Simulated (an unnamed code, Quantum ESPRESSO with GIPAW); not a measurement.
# Reading a 11B spectrum of CsBe2BO3F2

A crystal of composition CsBe2BO3F2 (one database entry, not always the ambient form) has the 11B spectrum and parameters below, calculated by GIPAW (PBEsol; quadrupolar values from a field gradient by the unnamed code; shifts against BF3.Et2O, scatter of the reference line 2 ppm; spans on the shift scale).

Simulated spectrum: 11B fast MAS, 9.4 T (128.4 MHz), central transition to second order, lines broadened by 0.5 ppm; rigid lattice, with dipolar and J couplings and satellite transitions left out.

```json
{"δ (ppm)": "18.9", "intensity": "0.00"}
{"δ (ppm)": "18.1", "intensity": "0.00"}
{"δ (ppm)": "17.3", "intensity": "0.01"}
{"δ (ppm)": "16.6", "intensity": "0.07"}
{"δ (ppm)": "16.0", "intensity": "1.00"}
{"δ (ppm)": "15.9", "intensity": "0.99"}
{"δ (ppm)": "15.1", "intensity": "0.52"}
{"δ (ppm)": "14.4", "intensity": "0.40"}
{"δ (ppm)": "13.7", "intensity": "0.35"}
{"δ (ppm)": "12.9", "intensity": "0.31"}
{"δ (ppm)": "12.2", "intensity": "0.29"}
{"δ (ppm)": "11.5", "intensity": "0.28"}
{"δ (ppm)": "10.7", "intensity": "0.27"}
{"δ (ppm)": "10.0", "intensity": "0.27"}
{"δ (ppm)": "9.2", "intensity": "0.28"}
{"δ (ppm)": "8.5", "intensity": "0.29"}
{"δ (ppm)": "7.8", "intensity": "0.31"}
{"δ (ppm)": "7.0", "intensity": "0.36"}
{"δ (ppm)": "6.3", "intensity": "0.46"}
{"δ (ppm)": "5.7", "intensity": "0.76"}
{"δ (ppm)": "5.6", "intensity": "0.71"}
{"δ (ppm)": "4.8", "intensity": "0.07"}
{"δ (ppm)": "4.1", "intensity": "0.05"}
{"δ (ppm)": "3.4", "intensity": "0.05"}
{"δ (ppm)": "2.6", "intensity": "0.04"}
{"δ (ppm)": "1.8", "intensity": "0.04"}
{"δ (ppm)": "1.1", "intensity": "0.04"}
{"δ (ppm)": "0.4", "intensity": "0.04"}
{"δ (ppm)": "-0.4", "intensity": "0.04"}
{"δ (ppm)": "-1.1", "intensity": "0.04"}
{"δ (ppm)": "-1.8", "intensity": "0.04"}
{"δ (ppm)": "-2.6", "intensity": "0.03"}
{"δ (ppm)": "-3.3", "intensity": "0.00"}
{"δ (ppm)": "-4.0", "intensity": "0.00"}
{"δ (ppm)": "-4.8", "intensity": "0.00"}
{"δ (ppm)": "-5.5", "intensity": "0.00"}
```

Most prominent maxima (ppm: height): 16.0: 1.00, 5.7: 0.76.

```
line  δ_iso (ppm)  relative area  span (ppm)  skew  |C_Q| (MHz)   η_Q
   A         19.2              1         2.1  1.00         2.41  0.00
```

**Question.** What do these values say of the surroundings and site symmetry of B?

A: skew ±1 and η_Q = 0 point to an axis of order three or more.  The structure behind these values (space group R32; other structures could give like values):

```
line  surroundings  neighbours  bonds (Å)  site symmetry
   A           BO3           3      1.379             32
```

Measured cost of this study's runs, whether or not they are used above (PBEsol, CsBe2BO3F2, 9 atoms), on shared hosts:

| program | run | k-mesh | cutoff | hardware | wall time |
| --- | --- | --- | --- | --- | --- |
| unnamed code | SCF and fields at the nuclei | 5×5×5 | 420 eV | 4 threads of Arm Neoverse V1 | 4.5 s |

Each time is that of one step. Some steps read the files of earlier runs, which need not all be listed here.

[Banner, clock, file and message-heading lines were taken out of the pw.x and gipaw.x logs.]

[Logs are printed without paths, hosts, clocks, repeated set-up lines and the standing remarks that a program may print on its own settings, such as how far it seeks lower states.]

[Hosts, paths, dates, database ids (printed as entryN), source tags and the programs' standing remarks are cut or masked in the printed files.]

[This study's Quantum ESPRESSO runs used a patched development version (8.0dev).]
